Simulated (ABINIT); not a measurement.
# Beyond one shot: SnSe2 (P-3m1)

Wanted: G0W0 and self-consistent gaps of SnSe2 (P-3m1), with the cost of the cycles.

Method: PBE and many-body steps on it, plane waves, in ABINIT 10.8.3.

**What was measured.**

- Gap 1.21 ± 0.04 eV: quasiparticle gap from STS band edges on large flat area; scanning tunneling spectroscopy, log dI/dV edge fit; 77.6 K; bulk crystal (n-type SnSe2 region of partially converted crystal) (“Lateral heterostructures formed by thermally converting n-type SnSe2 to p-type SnSe”, 2018, arxiv:1804.01202).

- Gap 1 eV: indirect gap from optical absorption (approximate); optical absorption; bulk crystal (quoted in “Lateral heterostructures formed by thermally converting n-type SnSe2 to p-type SnSe”, 2018, arxiv:1804.01202).

- Gap 1.207 eV: direct band-edge excitonic transition; piezoreflectance; 300 K; bulk crystal (CVT-grown single crystal) (“Temperature Dependent Excitonic Transition Energy and Enhanced Electron-Phonon Coupling in Layered Ternary SnS2-xSex Semiconductors with Fully Tunable Stoichiometry”, 2021, pmc:8069899).

### 1. The starting structure

Symmetry: P-3m1, No. 164, trigonal system. Conventional cell: a = 3.811 Å, b = 3.811 Å, c = 6.136 Å, α = 90.00°, β = 90.00°, γ = 120.00°. Nearest to Sn lie 6 Se at 2.68 Å. Nearest to Se lie 3 Sn at 2.68 Å. Farther neighbours and most contacts between anions are not listed.

The cell and positions come from the Crystallography Open Database and are kept as given unless a step says otherwise.

### 2. Empty states on the mesh, 3×3×2 mesh, 136 bands

This step: ABINIT 10.8.3; DFT, PBE, plane waves, norm-conserving pseudopotentials.

The sums over transitions need many empty states on a uniform mesh; this step solves for them.

Contents of run.abi:

```
acell 3*1.0 Angstrom
rprim 
  3.810999999987 0.000000000003 0.000000000000
  -1.905499999996 3.300422813810 0.000000000000
  0.000000000000 0.000000000000 6.136000000000
ntypat 2
znucl 50 34
natom 3
typat 1 2 2
xred 
  0.000000000000 0.000000000000 0.000000000000
  0.333333333333 0.666666666667 0.249000000000
  0.666666666667 0.333333333333 0.751000000000
pp_dirpath "pseudos"
pseudos "Sn.upf, Se.upf"
ecut 48
ngkpt 3 3 2
nshiftk 1
shiftk 0 0 0
kptopt 1
chksymbreak 0
iscf -2
irdden 1
istwfk *1
nband 136
nbdbuf 12
tolwfr 1e-09
nstep 60
prtvol 0
indata_prefix "in"
outdata_prefix "out"
tmpdata_prefix "tmp"
```

On the command line:

```console
> OMP_NUM_THREADS=1 mpirun -n 4 abinit run.abi > log
```

Numbers of over 12 decimals in the logs are rounded to 6 here.

Output:

```text
.Version 10.8.3 of ABINIT. v10.8.2 released Aug 2026.

 Symmetries : space group P-3 m 1 (#164); Bravais hP (primitive hexag.)
[... echo of the input left out ...]
== DATASET  1 ==================================================================
-   mpi_nproc: 4, omp_nthreads: 1 (-1 if OMP is not activated)

--- !DatasetInfo
iteration_state: {dtset: 1, }
dimensions: {natom: 3, nkpt: 6, mband: 136, nsppol: 1, nspinor: 1, nspden: 1, mpw: 8305, }
cutoff_energies: {ecut:  48.0, pawecutdg:  -1.0, }
[...]
2.17060    2.18499    2.21652    2.21652    2.26448    2.29320    2.29320    2.34204
   2.40768    2.40775    2.41363    2.42639    2.44471    2.44539    2.46631    2.47513
 prteigrs : prtvol=0 or 1, do not print more k-points.

== END DATASET(S) ==============================================================
================================================================================

 -outvars: echo values of variables after computation  --------
            nband         136
             nkpt           6
          spgroup         164
 [... the other variables as echoed above ...]

 Calculation completed.
```

Run time: 70 s. Hardware: 4 MPI ranks of Arm Neoverse V1, shared host; peak memory 0.42 GiB.

Numbers from this step:

```yaml
gap: 1.100 eV
k_of_the_valence_top: 0, 0, 0
k_of_the_conduction_bottom: 0, 0, 0
least_direct_gap: 1.100 eV
k_points_computed: 6
lowest_point_of_the_top_converged_band_above_the_valence_top: 54.6777 eV
```

On this mesh the gap is 1.100 eV.

The density comes from a self-consistent run that is not shown.

### 3. Screening, 3×3×2 mesh, 124 bands, screening to 108.8 eV

The RPA dielectric matrix is built and inverted for each q.

This step: RPA screening on PBE, plane waves, norm-conserving pseudopotentials.

run.abi: that of step 2 with these lines changed.

```diff
@@ -21,10 +21,11 @@
 chksymbreak 0
-iscf -2
-irdden 1
 istwfk *1
-nband 136
-nbdbuf 12
-tolwfr 1e-09
-nstep 60
-prtvol 0
+occopt 1
+irdwfk 1
+optdriver 3
+nband 124
+ecuteps 4
+inclvkb 2
+awtr 1
+symchi 1
 indata_prefix "in"
```

Output:

```text
.Version 10.8.3 of ABINIT. v10.8.2 released Aug 2026.

 Symmetries : space group P-3 m 1 (#164); Bravais hP (primitive hexag.)
[... echo of the input left out ...]
== DATASET  1 ==================================================================
-   mpi_nproc: 4, omp_nthreads: 1 (-1 if OMP is not activated)

--- !DatasetInfo
iteration_state: {dtset: 1, }
dimensions: {natom: 3, nkpt: 6, mband: 124, nsppol: 1, nspinor: 1, nspden: 1, mpw: 8305, }
cutoff_energies: {ecut:  48.0, pawecutdg:  -1.0, }
electrons: {nelect:   7.00000000E+01, charge:   0.00000000E+00, occopt:   1.00000000E+00, tsmear:   1.00000000E-02, }

 SCREENING: Calculation of the susceptibility and dielectric matrices

 Based on a program developped by R.W. Godby, V. Olevano, G. Onida, and L. Reining.
 Incorporated in ABINIT by V. Olevano, G.-M. Rignanese, and M. Torrent.
.Using double precision arithmetic ; gwpc =  8

[... cell and pseudopotentials left out ...]
--------------------------------------------------------------------------------

 ==== K-mesh for the wavefunctions ====
 Number of points in the irreducible wedge :     6
[... list of points left out ...]
 Together with 12 symmetry operations and time-reversal symmetry
 yields    18 points in the full Brillouin Zone.

 ==== Q-mesh for the screening function ====
 Number of points in the irreducible wedge :     6
[... list of points left out ...]
 Together with 12 symmetry operations and time-reversal symmetry
 yields    18 points in the full Brillouin Zone.

 setmesh: FFT mesh size selected  =    25x   25x   48
          total number of points  =        30000

 vcoul_init : cutoff-mode = AUXILIARY_FUNCTION
 q-points for optical limit:   1
     1)      0.000010    0.000020    0.000030

- screening: taking advantage of time-reversal symmetry
- Maximum band index for partially occupied states nbvw = 35
- Remaining bands to be divided among processors   nbcw = 89
- Number of bands treated by each node ~22

 Number of electrons calculated from density =   70.0000; Expected =   70.0000
 average of density, n =  0.134403
 r_s =    1.2111
 omega_plasma =   35.3638 [eV]

 calculating chi0 at frequencies [eV] :
  1    0.000000E+00    0.000000E+00
  2    0.000000E+00    3.536384E+01

--------------------------------------------------------------------------------
  q-point number  1        q = ( 0.000000, 0.000000, 0.000000) [r.l.u.]
--------------------------------------------------------------------------------
[... chi0 elements left out ...]
 For q-point:  0.000010 0.000020 0.000030
  dielectric constant =  19.5204
  dielectric constant without local fields =  22.2683

  Average fulfillment of the sum rule on Im[epsilon] for q-point    1 :     35.10  [%]
[... wings left out ...]
  q-point number  2        q = ( 0.333333, 0.000000, 0.000000) [r.l.u.]
--------------------------------------------------------------------------------
[... chi0 elements left out ...]
  Average fulfillment of the sum rule on Im[epsilon] for q-point    2 :     37.88  [%]

 [... 4 further q-points ...]
```

Run time: 45 s. Hardware: 4 MPI ranks; peak memory 1.2 GiB; 3 min of CPU time.

Numbers from this step:

| Item | Value |
| --- | --- |
| ε∞ with local fields, on this mesh, along the program's q direction | 19.52 |
| the same without local fields | 22.27 |
| plasma frequency | 35.36 eV |
| plane waves in the screening matrix | 197 |

Local fields lower ε∞ by 12 %. On a Γ-centred mesh this coarse the value itself is usually too large, while a short band sum pulls it down.

### 4. G0W0

The self-energy is evaluated for the states that the input lists, and the levels follow from it, in one-shot runs by the linearised quasiparticle equation.

This step: G0W0 on PBE, plane waves, norm-conserving pseudopotentials.

run.abi: that of step 3 with these lines changed.

```diff
@@ -24,8 +24,15 @@
 irdwfk 1
-optdriver 3
+optdriver 4
 nband 124
+gwcalctyp 0
+ecutsigx 48
+symsigma 1
+nkptgw 1
+kptgw 
+  0.0000000000 0.0000000000 0.0000000000
+bdgw 
+  33 37
 ecuteps 4
-inclvkb 2
-awtr 1
-symchi 1
+irdscr 1
+ppmodel 1
 indata_prefix "in"
```

Output:

```text
.Version 10.8.3 of ABINIT. v10.8.2 released Aug 2026.

 Symmetries : space group P-3 m 1 (#164); Bravais hP (primitive hexag.)
[... echo of the input left out ...]
== DATASET  1 ==================================================================
-   mpi_nproc: 4, omp_nthreads: 1 (-1 if OMP is not activated)

--- !DatasetInfo
iteration_state: {dtset: 1, }
dimensions: {natom: 3, nkpt: 6, mband: 124, nsppol: 1, nspinor: 1, nspden: 1, mpw: 8305, }
cutoff_energies: {ecut:  48.0, pawecutdg:  -1.0, }
electrons: {nelect:   7.00000000E+01, charge:   0.00000000E+00, occopt:   1.00000000E+00, tsmear:   1.00000000E-02, }

 SIGMA: Calculation of the GW corrections

 Based on a program developped by R.W. Godby, V. Olevano, G. Onida, and L. Reining.
 Incorporated in ABINIT by V. Olevano, G.-M. Rignanese, and M. Torrent.
.Using double precision arithmetic ; gwpc =  8

[... cell and pseudopotentials left out ...]
--------------------------------------------------------------------------------

 ==== K-mesh for the wavefunctions ====
 Number of points in the irreducible wedge :     6
[... list of points left out ...]
 Together with 12 symmetry operations and time-reversal symmetry
 yields    18 points in the full Brillouin Zone.

 ==== Q-mesh for screening function ====
 Number of points in the irreducible wedge :     6
[... list of points left out ...]
 Together with 12 symmetry operations and time-reversal symmetry
 yields    18 points in the full Brillouin Zone.

 vcoul_init : cutoff-mode = AUXILIARY_FUNCTION
 q-points for optical limit:   1
     1)      0.000010    0.000020    0.000030
 setmesh: FFT mesh size selected  =    40x   40x   75
          total number of points  =       120000

 Number of electrons calculated from density =   70.0000; Expected =   70.0000
 average of density, n =  0.134403
 r_s =    1.2111
 omega_plasma =   35.3638 [eV]

 === KS Band Gaps ===
  >>>> For spin  1
   Minimum direct gap =   1.0998 [eV], located at k-point      :   0.0000  0.0000  0.0000
   Fundamental gap    =   1.0998 [eV], Top of valence bands at :   0.0000  0.0000  0.0000
                                       Bottom of conduction at :   0.0000  0.0000  0.0000
 SIGMA fundamental parameters:
 PLASMON POLE MODEL  1
 number of plane-waves for SigmaX                 8305
 number of plane-waves for SigmaC and W            197
 number of plane-waves for wavefunctions          8305
 number of bands                                   124
 number of independent spin polarizations            1
 number of spinorial components                      1
 number of k-points in IBZ                           6
 number of q-points in IBZ                           6
 number of symmetry operations                      12
 number of k-points in BZ                           18
 number of q-points in BZ                           18
 number of frequencies for dSigma/dE                 9
 frequency step for dSigma/dE [eV]                0.25
 number of omega for Sigma on real axis              0
 max omega for Sigma on real axis  [eV]           0.00
 zcut for avoiding poles [eV]                     0.10

 EPSILON^-1 parameters (SCR file):
 dimension of the eps^-1 matrix on file            197
 dimension of the eps^-1 matrix used               197
 number of plane-waves for wavefunctions          8305
 number of bands                                   124
 number of q-points in IBZ                           6
 number of frequencies                               2
 number of real frequencies                          1
 number of imag frequencies                          1

 matrix elements of self-energy operator (all in [eV])

 Perturbative Calculation

--- !SelfEnergy_ee
iteration_state: {dtset: 1, }
kpoint     : [   0.000,    0.000,    0.000, ]
spin       : 1
KS_gap     :    1.100
QP_gap     :    1.672
Delta_QP_KS:    0.572
data: !SigmaeeData |
     Band     E0 <VxcDFT>   SigX SigC(E0)      Z dSigC/dE  Sig(E)    E-E0       E
       33   5.249 -14.622 -16.811   2.103   0.789  -0.267 -14.690  -0.068   5.182
       34   5.249 -14.622 -16.811   2.103   0.789  -0.267 -14.690  -0.068   5.182
       35   5.637 -14.683 -16.739   1.985   0.791  -0.264 -14.739  -0.056   5.581
       36   6.737 -13.871 -10.050  -3.183   0.809  -0.236 -13.355   0.516   7.253
       37   8.603 -11.502  -7.047  -4.023   0.813  -0.230 -11.151   0.351   8.954

== END DATASET(S) ==============================================================
================================================================================

 -outvars: echo values of variables after computation  --------
           etotal      0.0000000000E+00
            nband         124
             nkpt           6
          spgroup         164
 [... the other variables as echoed above ...]

 Calculation completed.
```

Elapsed: 6.2 s, on 4 MPI ranks; peak memory 1.1 GiB.

Numbers from this step:

```
G0W0 gap on the points computed              : 1.672 eV
starting gap on the mesh                     : 1.100 eV
k of the valence top                         : 0, 0, 0
k of the conduction bottom                   : 0, 0, 0
Z at the valence top                         : 0.791
Z at the conduction bottom                   : 0.809
least direct G0W0 gap on the computed points : 1.672 eV
```

The gap on the mesh goes from 1.10 eV to 1.67 eV, a correction of +0.57 eV.

### 5. QSGW, cycle 1

This step: QSGW on PBE, plane waves, norm-conserving pseudopotentials.

run.abi: that of step 4 with these lines changed.

```diff
@@ -26,10 +26,20 @@
 nband 124
-gwcalctyp 0
+gwcalctyp 28
 ecutsigx 48
-symsigma 1
-nkptgw 1
+symsigma 0
+nkptgw 6
 kptgw 
   0.0000000000 0.0000000000 0.0000000000
+  0.3333333333 0.0000000000 0.0000000000
+  0.3333333333 0.3333333333 0.0000000000
+  0.0000000000 0.0000000000 0.5000000000
+  0.3333333333 0.0000000000 0.5000000000
+  0.3333333333 0.3333333333 0.5000000000
 bdgw 
-  33 37
+  30 51
+  30 51
+  30 51
+  30 51
+  30 51
+  30 51
 ecuteps 4
@@ -37,2 +47,3 @@
 ppmodel 1
+rhoqpmix 0.3
 indata_prefix "in"
```

Output:

```text
.Version 10.8.3 of ABINIT. v10.8.2 released Aug 2026.

 Symmetries : space group P-3 m 1 (#164); Bravais hP (primitive hexag.)
[... echo of the input left out ...]
== DATASET  1 ==================================================================
-   mpi_nproc: 4, omp_nthreads: 1 (-1 if OMP is not activated)

--- !DatasetInfo
iteration_state: {dtset: 1, }
dimensions: {natom: 3, nkpt: 6, mband: 124, nsppol: 1, nspinor: 1, nspden: 1, mpw: 8305, }
cutoff_energies: {ecut:  48.0, pawecutdg:  -1.0, }
electrons: {nelect:   7.00000000E+01, charge:   0.00000000E+00, occopt:   1.00000000E+00, tsmear:   1.00000000E-02, }

 SIGMA: Calculation of the GW corrections

 Based on a program developped by R.W. Godby, V. Olevano, G. Onida, and L. Reining.
 Incorporated in ABINIT by V. Olevano, G.-M. Rignanese, and M. Torrent.
.Using double precision arithmetic ; gwpc =  8

[... cell and pseudopotentials left out ...]
--------------------------------------------------------------------------------

 ==== K-mesh for the wavefunctions ====
 Number of points in the irreducible wedge :     6
[... list of points left out ...]
 Together with 12 symmetry operations and time-reversal symmetry
 yields    18 points in the full Brillouin Zone.

 ==== Q-mesh for screening function ====
 Number of points in the irreducible wedge :     6
[... list of points left out ...]
 Together with 12 symmetry operations and time-reversal symmetry
 yields    18 points in the full Brillouin Zone.

 vcoul_init : cutoff-mode = AUXILIARY_FUNCTION
 q-points for optical limit:   1
     1)      0.000010    0.000020    0.000030
 setmesh: FFT mesh size selected  =    40x   40x   75
          total number of points  =       120000

 Number of electrons calculated from density =   70.0000; Expected =   70.0000
[...]
KS_gap     :    1.816
QP_gap     :    2.554
Delta_QP_KS:    0.738
data: !SigmaeeData |
     Band     E_DFT   <VxcDFT>   E(N-1)  <Hhartree>   SigX  SigC[E(N-1)]    Z     dSigC/dE  Sig[E(N)]  DeltaE  E(N)_pert E(N)_diago
[...]
--- !SelfEnergy_ee
iteration_state: {dtset: 1, }
kpoint     : [   0.333,    0.333,    0.500, ]
spin       : 1
KS_gap     :    2.920
QP_gap     :    3.941
Delta_QP_KS:    1.021
data: !SigmaeeData |
     Band     E_DFT   <VxcDFT>   E(N-1)  <Hhartree>   SigX  SigC[E(N-1)]    Z     dSigC/dE  Sig[E(N)]  DeltaE  E(N)_pert E(N)_diago
[...]
50    23.221   -10.958    23.221    34.179    -4.208    -6.284     1.000     0.000   -10.492     0.466    23.687    24.008
       51    23.983   -11.361    23.983    35.344    -4.559    -6.567     1.000     0.000   -11.126     0.236    24.219    24.234

 New Fermi energy :        2.371330E-01 Ha ,    6.452717E+00 eV

 === QP Band Gaps ===
  >>>> For spin  1
   Minimum direct gap =   1.7758 [eV], located at k-point      :   0.0000  0.0000  0.0000
   Fundamental gap    =   1.7758 [eV], Top of valence bands at :   0.0000  0.0000  0.0000
                                       Bottom of conduction at :   0.0000  0.0000  0.0000

 writing QP data on file : out_QPS

 Convergence of QP corrections
 >>>>> For spin  1 <<<<<
.  kptgw no:  1; Maximum DeltaE = (   0.000   0.000) for band index:  9
.  kptgw no:  2; Maximum DeltaE = (  -0.085  -0.000) for band index: 11
.  kptgw no:  3; Maximum DeltaE = (  -0.433   0.000) for band index: 10
.  kptgw no:  4; Maximum DeltaE = (   0.242   0.011) for band index:  7
.  kptgw no:  5; Maximum DeltaE = (  -0.171  -0.000) for band index: 10
.  kptgw no:  6; Maximum DeltaE = (   0.205   0.025) for band index:  7

== END DATASET(S) ==============================================================
================================================================================

 -outvars: echo values of variables after computation  --------
           etotal      0.0000000000E+00
            nband         124
             nkpt           6
          spgroup         164
 [... the other variables as echoed above ...]

 Calculation completed.
```

The job ended after 1.9 min (4 MPI ranks; peak memory 2.4 GiB).

This step gave:

```yaml
quasiparticle_gap_on_the_mesh: 1.776 eV
gap_of_the_density_functional_on_the_mesh: 1.100 eV
k_of_the_valence_top: 0, 0, 0
k_of_the_conduction_bottom: 0, 0, 0
z_at_the_valence_top: 1
z_at_the_conduction_bottom: 1
least_direct_quasiparticle_gap_on_the_computed_points: 1.776 eV
```

Against G0W0 in ABINIT (3×3×2 mesh, 124 bands, screening to 108.8 eV, Godby-Needs plasmon pole), the gap moves by +0.104 eV.

(Continued in part 2 of 3.)

[Paths, hosts, dates, memory and timing lines, banners, echoed tables and standing remarks are left out of the program output.]

[Logs are printed without paths, hosts, clocks, repeated set-up lines and the standing remarks that a program may print on its own settings, such as how far it seeks lower states.]

[Runs of the session that timed out or met a known fault of the program may be left out.]

[Hosts, paths, dates, database ids (printed as entryN), source tags and the programs' standing remarks are cut or masked in the printed files.]

[G0W0 gaps are taken among the corrected bands and points alone; a level outside them can change the order at an edge.]

[Where the unnamed code stands beside ABINIT at settings called matched, ABINIT's density can come from a denser mesh and the files from another edition; pairs whose starting gaps differed by over 0.03 eV were left out, so agreement reads better than it is.]
